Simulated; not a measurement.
**SiC (F-43m): H_i (antibonding, by C), q = 0**

Aim: the structure, spin and electronic states of H_i (antibonding, by C) in SiC (F-43m) with charge 0. The model is a cell of 54 host atoms with 1 H put in.

Program: an electronic-structure code. Level of theory: plane-wave PAW DFT, r2SCAN; relaxation and single points of a defect supercell. Results are calculated unless marked as measured.

### Step 1. Starting point

The cell holds 55 atoms: 27 Si, 27 C and 1 H. Its edges and angles: a = 9.242 Å, b = 9.242 Å, c = 9.242 Å, α = 60.0°, β = 60.0°, γ = 60.0°. It derives from SiC (space group F-43m). Nearest the centre at fractional (0.465, 0.465, 0.271): H55 at 0.00 Å, C28 at 1.10 Å, Si33 at 1.84 Å, Si45 at 1.84 Å, Si27 at 1.84 Å, C44 at 2.27 Å, C32 at 2.27 Å, C26 at 2.27 Å.

Coordinates:

```xyz
55
Lattice="0.0000 6.5349 6.5349 6.5349 0.0000 6.5349 6.5349 6.5349 0.0000" Properties=species:S:1:pos:R:3 pbc="T T T"
Si    0.0000    0.0000    0.0000
C     1.0891    1.0891    1.0891
Si    2.1783    2.1783    0.0000
C     3.2674    3.2674    1.0891
Si    4.3566    4.3566    0.0000
C     5.4457    5.4457    1.0891
Si    2.1783    0.0000    2.1783
C     3.2674    1.0891    3.2674
Si    4.3566    2.1783    2.1783
C     5.4457    3.2674    3.2674
Si    6.5349    4.3566    2.1783
C     7.6240    5.4457    3.2674
Si    4.3566    0.0000    4.3566
C     5.4457    1.0891    5.4457
Si    6.5349    2.1783    4.3566
C     7.6240    3.2674    5.4457
Si    8.7132    4.3566    4.3566
C     9.8023    5.4457    5.4457
Si    0.0000    2.1783    2.1783
C     1.0891    3.2674    3.2674
Si    2.1783    4.3566    2.1783
C     3.2674    5.4457    3.2674
Si    4.3566    6.5349    2.1783
C     5.4457    7.6240    3.2674
Si    2.1783    2.1783    4.3566
C     3.2674    3.2674    5.4457
Si    4.3566    4.3566    4.3566
C     5.4457    5.4457    5.4457
Si    6.5349    6.5349    4.3566
C     7.6240    7.6240    5.4457
Si    4.3566    2.1783    6.5349
C     5.4457    3.2674    7.6240
Si    6.5349    4.3566    6.5349
C     7.6240    5.4457    7.6240
Si    8.7132    6.5349    6.5349
C     9.8023    7.6240    7.6240
Si    0.0000    4.3566    4.3566
C     1.0891    5.4457    5.4457
Si    2.1783    6.5349    4.3566
C     3.2674    7.6240    5.4457
Si    4.3566    8.7132    4.3566
C     5.4457    9.8023    5.4457
Si    2.1783    4.3566    6.5349
C     3.2674    5.4457    7.6240
Si    4.3566    6.5349    6.5349
C     5.4457    7.6240    7.6240
Si    6.5349    8.7132    6.5349
C     7.6240    9.8023    7.6240
Si    4.3566    4.3566    8.7132
C     5.4457    5.4457    9.8023
Si    6.5349    6.5349    8.7132
C     7.6240    7.6240    9.8023
Si    8.7132    8.7132    8.7132
C     9.8023    9.8023    9.8023
H     4.8107    4.8107    6.0808
```

Screening for the image-charge correction: ε∞ = 7.06, ε0 = 10.43, computed on the host (DFPT, PBEsol, on the r2SCAN cell), and a cell off the functional's own equilibrium shifts the ionic part.

The cell's shortest repeat is 9.2 Å.

The run is spin-polarised, with the moment locked to 1 μB.

### Step 2. Relaxation, r2SCAN

Each atom starts 0.05 Å or so off its site in a random direction: a symmetric start keeps its symmetry, and would miss off-centre moves and Jahn–Teller distortions. Forces are taken on a 2×2×2 shifted mesh. The electron count is odd, so at least one spin is unpaired; this run locks the moment at 1 μB.

Contents of q0_M1.relax/input.yaml:

```yaml
crystal:
  lattice:
    - [0.0, 2.17829624, 2.17829624]
    - [2.17829624, 0.0, 2.17829624]
    - [2.17829624, 2.17829624, 0.0]
  atoms:
    - { symbol: Si, position: [0.0, 0.0, 0.0] }
    - { symbol: C, position: [0.25, 0.25, 0.25] }
  supercell: [3, 3, 3]
  defects:
    - { interstitial: { symbol: H, position: [0.465256, 0.465256, 0.2709] } }
basis:
  ecutwfc: 500
  xc_grid: 2
hamiltonian:
  xc: r2scan
  pseudopotentials: { kind: paw, paw: { folder: soft_1 } }
kpoints:
  mp_grid: { grid: [2, 2, 2], shift: [0.5, 0.5, 0.5] }
magnetization:
  spin_polarized: true
  initial_magnetization: 1
  spin_locking: { lock_magnetization: hard }
scf:
  occupations: { method: fixed }
  max_iter: 60
output:
  forces: true
  charged_corrections: { epsilon: 7.06, static_epsilon: 10.43 }
relax:
  f_tol: 0.02
  max_steps: 80
  random_displacement: { amplitude: 0.05, seed: 9821 }
checkpoint:
  write: "../q0_M1.relax.run"
  compress: false
  write_wavefunctions: true
  write_every: 100000
```

Started as:

```bash
> dft run input.yaml --threads 4 --pin off --max-ram 7536MiB --backend cpu --events-out ev --progress --plain --runs-dir out
```

Numbers of over 12 decimals in the logs are rounded to 6 here.

The log of the run:

```text
[... repeated set-up lines and file paths are left out, and long positions are rounded to six places ...]
Warning: This run holds its total moment fixed (magnetization.spin_locking.lock_magnetization: hard) and mixes its density by anderson or broyden (scf.mixing.algorithm, typed or taken by auto). [...]
Engine: dft, aarch64-unknown-linux-gnu
Pseudopotentials: kind: paw
Pseudopotential: Si, paw, valence charge 4, recommended cutoff 500 eV (meta_gga), soft_1/Si.paw
Pseudopotential: C, paw, valence charge 4, recommended cutoff 500 eV (meta_gga), soft_1/C.paw
Pseudopotential: H, paw, valence charge 1, recommended cutoff 500 eV (meta_gga), soft_1/H.paw
Functional definition: r2SCAN
  parameter k0 = 0.174
  parameter k1 = 0.065
  parameter a1 = 4.9479
  exchange = r2scan_x(k0 = k0, k1 = k1, a1 = a1)
  correlation = r2scan_c
Crystal: 55 atoms, lattice volume = 558.142 Å³
Basis set: ecut = 500 eV, 14163 PW (Γ), exchange–correlation on 144×144×144 points (8 copies of the dense FFT grid, shifted against one another)
Bands: 164, of which v1, the nominal top of the filled ones, is band 109 counted from 1 (108 counted from 0)
Symmetry: 1 space group operations
k-points: 4 of 8 (time reversal used)
Non-local potential: Si, projectors of the file, l = 0: 2, l = 1: 2, l = 2: 1
Non-local potential: C, projectors of the file, l = 0: 2, l = 1: 2, l = 2: 1
Non-local potential: H, projectors of the file, l = 0: 2, l = 1: 1
PAW form: soft (Blöchl's): semilocal exchange-correlation on the pseudo side does not see the compensation charge
PAW frozen core: Si, regenerated for the run's functional (the file was generated under x = pbe(κ = 0.804, μ = 0.219515), c = pbe(β = 0.066725))
PAW frozen core: C, regenerated for the run's functional (the file was generated under x = pbe(κ = 0.804, μ = 0.219515), c = pbe(β = 0.066725))
PAW one-centre angular grid: Si, 302 points (default); XC on 160 Gauss nodes
PAW one-centre angular grid: C, 302 points (default); XC on 219 of its mesh's 2255 points in the sphere
PAW one-centre angular grid: H, 302 points (default); XC on 160 Gauss nodes
Initial density: superposition of atomic densities (chi_scale 0.1, normalization cell)
Starting moments: Σ|m| = 1 μB on 55 of 55 sites
Initial wavefunctions: pseudopotential atomic-orbital guess
Functional: x = r2scan, c = r2scan; τ floored in thin density (d = 2e-4 eV/Å³)
SCF iter   1: F=—  HF=-24113.337620 eV  |F-HF|=—  |Δ(HF+E_count)|=         —  Δρ=7.29e-2 (↑7.16e-2 ↓7.29e-2)  dr2=1.45e2  dr2_τ=3.80e0  dr2_m=4.40e-3  M=1.000 μB ∫|m|=1.000 μB  β_m=1.20  ethr=3.10e-3  ⟨swp⟩=5.0  Hψ=4580  notcnv=0  defer=414
preconditioner: auto → Resta (q_TF=auto, 2.331 Å⁻¹)  ε∞=3.8  [insulator: Δε(μ)=0.032 eV  Ē_g=13.765 eV  n_scr=112 (ndim 8)  ℏωp=23.2 eV  f_vac=0.000  ε∞_Penn≈3.8]
spin=Collinear: Resta preconditioning applied to the charge; magnetization (m = ρ↑ − ρ↓) channel mixes plain (no charge-response kernel on spin).
SCF iter   2: F=—  HF=-24084.688681 eV  |F-HF|=—  |Δ(HF+E_count)|=    2.86e1  Δρ=4.21e-2 (↑4.20e-2 ↓4.21e-2)  dr2=4.75e1  dr2_τ=1.97e-1  dr2_m=1.04e-4  M=1.000 μB ∫|m|=1.017 μB  β_m=1.20  ethr=3.10e-3  ⟨swp⟩=3.0  Hψ=2336  notcnv=0  defer=409  κ⁻¹=1.0e0(r=1)
SCF iter   3: F=—  HF=-24075.571314 eV  |F-HF|=—  |Δ(HF+E_count)|=    9.12e0  Δρ=1.58e-2 (↑1.58e-2 ↓1.58e-2)  dr2=3.87e0  dr2_τ=1.79e-2  dr2_m=5.61e-5  M=1.000 μB ∫|m|=1.049 μB  β_m=1.20  ethr=3.10e-3  ⟨swp⟩=3.0  Hψ=2088  notcnv=0  defer=421  κ⁻¹=6.1e-2(r=2)
SCF iter   4: F=—  HF=-24075.940624 eV  |F-HF|=—  |Δ(HF+E_count)|=   3.69e-1  Δρ=1.05e-2 (↑1.05e-2 ↓1.05e-2)  dr2=1.38e0  dr2_τ=7.57e-3  dr2_m=2.00e-5  M=1.000 μB ∫|m|=1.045 μB  β_m=1.20  ethr=1.78e-3  ⟨swp⟩=2.8  Hψ=2045  notcnv=0  defer=423  κ⁻¹=3.3e-3(r=3)
SCF iter   5: F=—  HF=-24076.179079 eV  |F-HF|=—  |Δ(HF+E_count)|=   2.38e-1  Δρ=1.19e-3 (↑1.19e-3 ↓1.18e-3)  dr2=2.26e-2  dr2_τ=3.92e-4  dr2_m=6.88e-5  M=1.000 μB ∫|m|=1.034 μB  β_m=1.20  ethr=6.37e-4  ⟨swp⟩=3.0  Hψ=1810  notcnv=0  defer=424  κ⁻¹=5.1e-5(r=4)
SCF iter   6: F=—  HF=-24076.179453 eV  |F-HF|=—  |Δ(HF+E_count)|=   3.74e-4  Δρ=6.68e-4 (↑6.55e-4 ↓6.68e-4)  dr2=7.48e-3  dr2_τ=4.61e-5  dr2_m=1.29e-5  M=1.000 μB ∫|m|=1.036 μB  β_m=1.20  ethr=1.04e-5  ⟨swp⟩=2.2  Hψ=1808  notcnv=0  defer=428  κ⁻¹=3.7e-5(r=5)
SCF iter   7: F=—  HF=-24076.180551 eV  |F-HF|=—  |Δ(HF+E_count)|=   1.10e-3  Δρ=2.70e-4 (↑2.65e-4 ↓2.70e-4)  dr2=1.13e-3  dr2_τ=7.05e-6  dr2_m=4.80e-6  M=1.000 μB ∫|m|=1.036 μB  β_m=1.20  ethr=3.45e-6  ⟨swp⟩=2.6  Hψ=2202  notcnv=0  defer=428  κ⁻¹=3.3e-6(r=6)
SCF iter   8: F=—  HF=-24076.180735 eV  |F-HF|=—  |Δ(HF+E_count)|=   1.85e-4  Δρ=1.66e-4 (↑1.58e-4 ↓1.66e-4)  dr2=4.20e-4  dr2_τ=2.18e-6  dr2_m=2.21e-6  M=1.000 μB ∫|m|=1.036 μB  β_m=1.20  ethr=5.19e-7  ⟨swp⟩=2.5  Hψ=1778  notcnv=0  defer=428  κ⁻¹=2.2e-6(r=7)
SCF iter   9: F=—  HF=-24076.180902 eV  |F-HF|=—  |Δ(HF+E_count)|=   1.66e-4  Δρ=3.17e-5 (↑2.76e-5 ↓3.17e-5)  dr2=1.71e-5  dr2_τ=7.80e-8  dr2_m=3.58e-7  M=1.000 μB ∫|m|=1.036 μB  β_m=1.20  ethr=1.93e-7  ⟨swp⟩=2.0  Hψ=1749  notcnv=0  defer=428  κ⁻¹=1.4e-7(r=8)
SCF iter  10: F=—  HF=-24076.180904 eV  |F-HF|=—  |Δ(HF+E_count)|=   2.54e-6  Δρ=1.80e-5 (↑1.72e-5 ↓1.80e-5)  dr2=5.04e-6  dr2_τ=2.99e-8  dr2_m=5.55e-8  M=1.000 μB ∫|m|=1.036 μB  β_m=1.20  ethr=4.61e-9  ⟨swp⟩=4.0  Hψ=3732  notcnv=0  κ⁻¹=1.0e-7(r=8)
SCF iter  11: F=-24076.180903 eV  HF=-24076.180903 eV  |F-HF|=2.96e-8  |Δ(HF+E_count)|=   1.60e-6  Δρ=8.33e-6 (↑8.22e-6 ↓8.33e-6)  dr2=1.11e-6  dr2_τ=6.19e-9  dr2_m=1.20e-8  M=1.000 μB ∫|m|=1.036 μB  ethr=2.32e-9  ⟨swp⟩=4.0  Hψ=3414  notcnv=0
SCF 1 converged in 11 iterations: F = -24076.180903 eV  dr2 = 1.11e-6
  greatest PAW one-centre occupation: 0.681 electrons in one spin orbital (limit 2), on the C atom at site 27 (counted from 0), in its partial waves of l = 0
relax step   1: F+E_penalty+E_count = -24076.18090266 eV  Δ(F+E_penalty+E_count) = +0.000e0 eV  max|allowed force component| = 4.211e0 eV/Å  Δτ_max = 0.0000 Å  (11 SCF iters, dr2 threshold 1.00e-5 eV, accepted)
[... the SCF cycles and remarks between the steps are left out from here to the last step ...]
relax step   2: F+E_penalty+E_count = -24078.22381902 eV  Δ(F+E_penalty+E_count) = -2.043e0 eV  max|allowed force component| = 1.679e0 eV/Å  Δτ_max = 0.1102 Å  (8 SCF iters, dr2 threshold 1.00e-4 eV, accepted)
relax step   3: F+E_penalty+E_count = -24078.72687724 eV  Δ(F+E_penalty+E_count) = -5.031e-1 eV  max|allowed force component| = 6.441e-1 eV/Å  Δτ_max = 0.2000 Å  (7 SCF iters, dr2 threshold 1.00e-4 eV, accepted)
relax step   4: F+E_penalty+E_count = -24078.75530461 eV  Δ(F+E_penalty+E_count) = -2.843e-2 eV  max|allowed force component| = 1.876e-1 eV/Å  Δτ_max = 0.0668 Å  (6 SCF iters, dr2 threshold 6.10e-5 eV, accepted)
relax step   5: F+E_penalty+E_count = -24078.76224353 eV  Δ(F+E_penalty+E_count) = -6.939e-3 eV  max|allowed force component| = 1.274e-1 eV/Å  Δτ_max = 0.0216 Å  (6 SCF iters, dr2 threshold 2.98e-6 eV, accepted)
relax step   6: F+E_penalty+E_count = -24078.76558184 eV  Δ(F+E_penalty+E_count) = -3.338e-3 eV  max|allowed force component| = 8.769e-2 eV/Å  Δτ_max = 0.0402 Å  (6 SCF iters, dr2 threshold 1.38e-6 eV, accepted)
relax step   7: F+E_penalty+E_count = -24078.76820724 eV  Δ(F+E_penalty+E_count) = -2.625e-3 eV  max|allowed force component| = 8.794e-2 eV/Å  Δτ_max = 0.1054 Å  (7 SCF iters, dr2 threshold 3.55e-6 eV, accepted)
relax step   8: F+E_penalty+E_count = -24078.76900755 eV  Δ(F+E_penalty+E_count) = -8.003e-4 eV  max|allowed force component| = 1.270e-2 eV/Å  Δτ_max = 0.0154 Å  (6 SCF iters, dr2 threshold 3.67e-6 eV, accepted)
iter 1 solved again at ethr=8.48e-11 eV; its pass at ethr=3.10e-3 eV (dr2=1.84e-7 eV) is discarded
SCF iter   1: F=—  HF=-24078.769008 eV  |F-HF|=—  |Δ(HF+E_count)|=         —  Δρ=3.17e-6 (↑3.17e-6 ↓3.14e-6)  dr2=1.84e-7  dr2_τ=9.55e-10  dr2_m=1.61e-9  M=1.000 μB ∫|m|=1.038 μB  β_m=1.20  ethr=8.48e-11  ⟨swp⟩=1.0  Hψ=3088  notcnv=0  defer=428
SCF iter   2: F=-24078.769008 eV  HF=-24078.769008 eV  |F-HF|=1.79e-8  |Δ(HF+E_count)|=   2.10e-8  Δρ=2.29e-6 (↑2.29e-6 ↓2.28e-6)  dr2=9.55e-8  dr2_τ=4.73e-10  dr2_m=7.35e-11  M=1.000 μB ∫|m|=1.038 μB  ethr=4.61e-11  ⟨swp⟩=2.6  Hψ=3234  notcnv=0
SCF 9 converged in 2 iterations: F = -24078.769008 eV  dr2 = 9.55e-8
relax step   9: F+E_penalty+E_count = -24078.76900758 eV  Δ(F+E_penalty+E_count) = -2.740e-8 eV  max|allowed force component| = 1.266e-2 eV/Å  Δτ_max = 0.0000 Å  (2 SCF iters, accepted)
NSCF: frozen V_eff on 4 k-points
the band table was solved once a step of the walk had ended and its energy, with any forces and stress, was formed, with the checks that follow a solve (7624 applications of the Hamiltonian). They found nothing against the state; [...]
iter 1 solved again at ethr=4.39e-11 eV; its pass at ethr=3.10e-3 eV (dr2=9.53e-8 eV) is discarded
SCF iter   1: F=—  HF=-24078.769008 eV  |F-HF|=—  |Δ(HF+E_count)|=         —  Δρ=2.29e-6 (↑2.29e-6 ↓2.28e-6)  dr2=9.52e-8  dr2_τ=4.73e-10  dr2_m=7.56e-11  M=1.000 μB ∫|m|=1.038 μB  β_m=1.20  ethr=4.39e-11  ⟨swp⟩=1.0  Hψ=3656  notcnv=0
SCF iter   2: F=-24078.769008 eV  HF=-24078.769008 eV  |F-HF|=1.52e-8  |Δ(HF+E_count)|=   1.31e-8  Δρ=1.72e-6 (↑1.72e-6 ↓1.72e-6)  dr2=5.28e-8  dr2_τ=2.54e-10  dr2_m=7.43e-12  M=1.000 μB ∫|m|=1.038 μB  ethr=4.39e-11  ⟨swp⟩=3.0  Hψ=2859  notcnv=0
SCF 10 converged in 2 iterations: F = -24078.769008 eV  dr2 = 5.28e-8
NSCF: frozen V_eff on 4 k-points
the band table was solved once a step of the walk had ended and its energy, with any forces and stress, was formed, with the checks that follow a solve (4896 applications of the Hamiltonian). They found nothing against the state; [...]
SCF converged after 2 iterations
Stability not checked: this state was not tested for a lower state beside it, because the mixer in use, unlike msr1, does not test its closes by its own steps (another_mixer; see scf.mixing.algorithm and scf.lower_state_search)
Magnetization: 1.0000 μB (109.0000 up, 108.0000 down)
Absolute magnetization: 1.0430 μB (∫|ρ↑−ρ↓|, with the PAW one-centre terms)
Spin contamination: 0.0009 ħ² per cell (⟨S²⟩ above its minimum at these occupations)
Per-site moments (μB) at R_I (Å): [(0.00365847, 0.777352), (-0.000400859, 0.776472), (0.00535564, 0.774888), [... 52 left out ...]
Free energy (F): -24078.769008 eV
Harris-Foulkes:  -24078.769008 eV  (|F-HF|=1.52e-8)
Internal energy: -24078.769008 eV  (E = F + TS)
E sigma→0 (E₀):  -24078.769008 eV
Fermi energy:    11.736839 (↑ 11.941441, ↓ 9.294336) eV
--- Per-component energies (eV) ---
  E_band       = 691.311284
  E_kinetic    = 3631.137361
  E_local      = -2567.390840  (includes V_loc(G=0)·N_el)
  E_nonlocal   = 1188.116667
  E_hartree    = 870.622120
  E_xc         = -2749.536922
  E_vxc        = -3196.544757  (∫ρ·V_xc dr)
  E_paw        = -16738.627732  (= ΣΔE_a)
  E_vpaw       = -254.265534  (= ΣTr[D̂ρ^β])
  E_aug_tail   = 0.000309  (compensation charges beyond the density's cutoff)
  E_vtau       = 149.013932  (kinetic-family band-sum trace: ∫τ·v_τ [+ j·A + Jᵃ·Aᵃ] dr)
  E_ewald      = -7710.357381
  E_core_change = -2.732589  (= ΣΔE_core)
  E_smearing   = -0.000000  (= −TS)
  E_closure    = -0.000000  (closes the sum)
  Σ components = -24078.769008   (vs F -24078.769008, Δ=0.00e0)
--- Forces (eV/Å), atoms counted from 1 ---
  atom   1  Si     0.00095030     0.00093449    -0.00133233
  atom   2  C     -0.00162441    -0.00144986     0.00087049
  [... 23 atoms left out ...]
  atom  26  C      0.00117448     0.00138989     0.00192811
  atom  27  Si     0.00321397     0.00232985     0.00025352
  atom  28  C     -0.00299621    -0.00170451     0.01271381
  [... 2 atoms left out ...]
  atom  31  Si    -0.00193423    -0.00290878    -0.00085675
  atom  32  C     -0.00135133     0.00505567    -0.00213343
  atom  33  Si     0.00123629     0.00017264    -0.00126917
  [... 10 atoms left out ...]
  atom  44  C      0.00413655    -0.00150565    -0.00164027
  atom  45  Si     0.00079839    -0.00021695    -0.00032095
  [... 3 atoms left out ...]
  atom  49  Si    -0.00105650    -0.00085973     0.00225324
  [... 5 atoms left out ...]
  atom  55  H      0.00345655     0.00379777    -0.00876201
  max |Σ_I F_I| component: 4.43e-3 eV/Å
--- Band table (eV; the first three rows and the last of 8) ---
  k-point 0 ↑: bands = ["-6.9141", "-5.9328", "-5.3506", "-4.9309", [... 156 left out ...] "18.3304", "18.3468", "18.3558", "18.6073"]
  k-point 1 ↑: bands = ["-6.6811", "-6.0782", "-5.7125", "-5.4014", [... 156 left out ...] "17.9762", "17.9838", "18.1642", "18.3107"]
  [... further k-points left out ...]
--- Relaxed structure (9 steps of the walk, 9 accepted, 0 SCFs on fresh bases) ---
  F+E_penalty+E_count = -24078.76900758 eV   max|allowed force component| = 1.266e-2 eV/Å
  atoms:
    - { symbol: Si, position: [-0.000745, -0.000499, 9.217356367754873e-5] }
    - { symbol: C, position: [0.082923, 0.083178, 0.082862] }
    [... 23 atoms left out ...]
    - { symbol: C, position: [0.416311, 0.416557, 0.082808] }
    - { symbol: Si, position: [0.329671, 0.329915, 0.331617] }
    - { symbol: C, position: [0.416189, 0.416456, 0.411194] }
    [... 2 atoms left out ...]
    - { symbol: Si, position: [0.331243, 0.666993, 0.000221] }
    - { symbol: C, position: [0.414076, 0.750895, 0.084628] }
    - { symbol: Si, position: [0.319556, 0.683693, 0.333899] }
    [... 10 atoms left out ...]
    - { symbol: C, position: [0.750638, 0.414326, 0.084637] }
    - { symbol: Si, position: [0.683448, 0.319799, 0.333907] }
    [... 3 atoms left out ...]
    - { symbol: Si, position: [0.665904, 0.666156, 0.001330] }
    [... 5 atoms left out ...]
    - { symbol: H, position: [0.492635, 0.492869, 0.278175] }
```

Wall time 6 min (4 threads of Arm Neoverse V2, shared host); peak memory 3.2 GiB.

Relaxation path:

| step | energy less that of the first step (eV) | largest force component (eV/Å) |
| --- | --- | --- |
| 1 | 0.0000 | 4.2110 |
| 2 | -2.0429 | 1.6793 |
| 3 | -2.5460 | 0.6441 |
| 4 | -2.5744 | 0.1876 |
| 5 | -2.5813 | 0.1274 |
| 6 | -2.5847 | 0.0877 |
| 7 | -2.5873 | 0.0879 |
| 8 | -2.5881 | 0.0127 |
| 9 | -2.5881 | 0.0127 |

The atoms that moved most (Å, from the sites as typed, ahead of the random displacement, the mean shift of all atoms taken out):

| atom | dx | dy | dz | length |
| --- | --- | --- | --- | --- |
| H55 | 0.226 | 0.226 | 0.361 | 0.482 |
| Si45 | -0.087 | 0.113 | 0.022 | 0.144 |
| Si33 | 0.113 | -0.087 | 0.022 | 0.144 |
| Si27 | -0.036 | -0.036 | -0.045 | 0.067 |
| C28 | -0.039 | -0.039 | -0.003 | 0.055 |
| C16 | 0.020 | -0.027 | -0.033 | 0.047 |
| C40 | -0.027 | 0.020 | -0.033 | 0.047 |
| Si39 | -0.020 | -0.008 | -0.019 | 0.029 |

The largest force component ends at 0.0127 eV/Å, within the tolerance of 0.02 eV/Å. The energy fell by 2.59 eV, counted from the randomly displaced start.

Neighbours of H55 at the end:

| atom | distance (Å) |
| --- | --- |
| C28 | 1.128 |
| Si45 | 1.788 |
| Si33 | 1.788 |
| C44 | 2.171 |
| C32 | 2.171 |
| Si27 | 2.358 |
| Si49 | 2.459 |
| C26 | 2.702 |

(Continued in part 2 of 2.)

[Logs are printed without paths, hosts, clocks, repeated set-up lines and the standing remarks that a program may print on its own settings, such as how far it seeks lower states.]

[Hosts, paths, dates, database ids (printed as entryN), source tags and the programs' standing remarks are cut or masked in the printed files.]

[A defect's name tells the site on which it was built; relaxed atoms can leave that site.]

[For some hosts the program warned that the k-mesh of the response run may be too coarse for force constants and the static dielectric constant; such warnings are not shown here.]
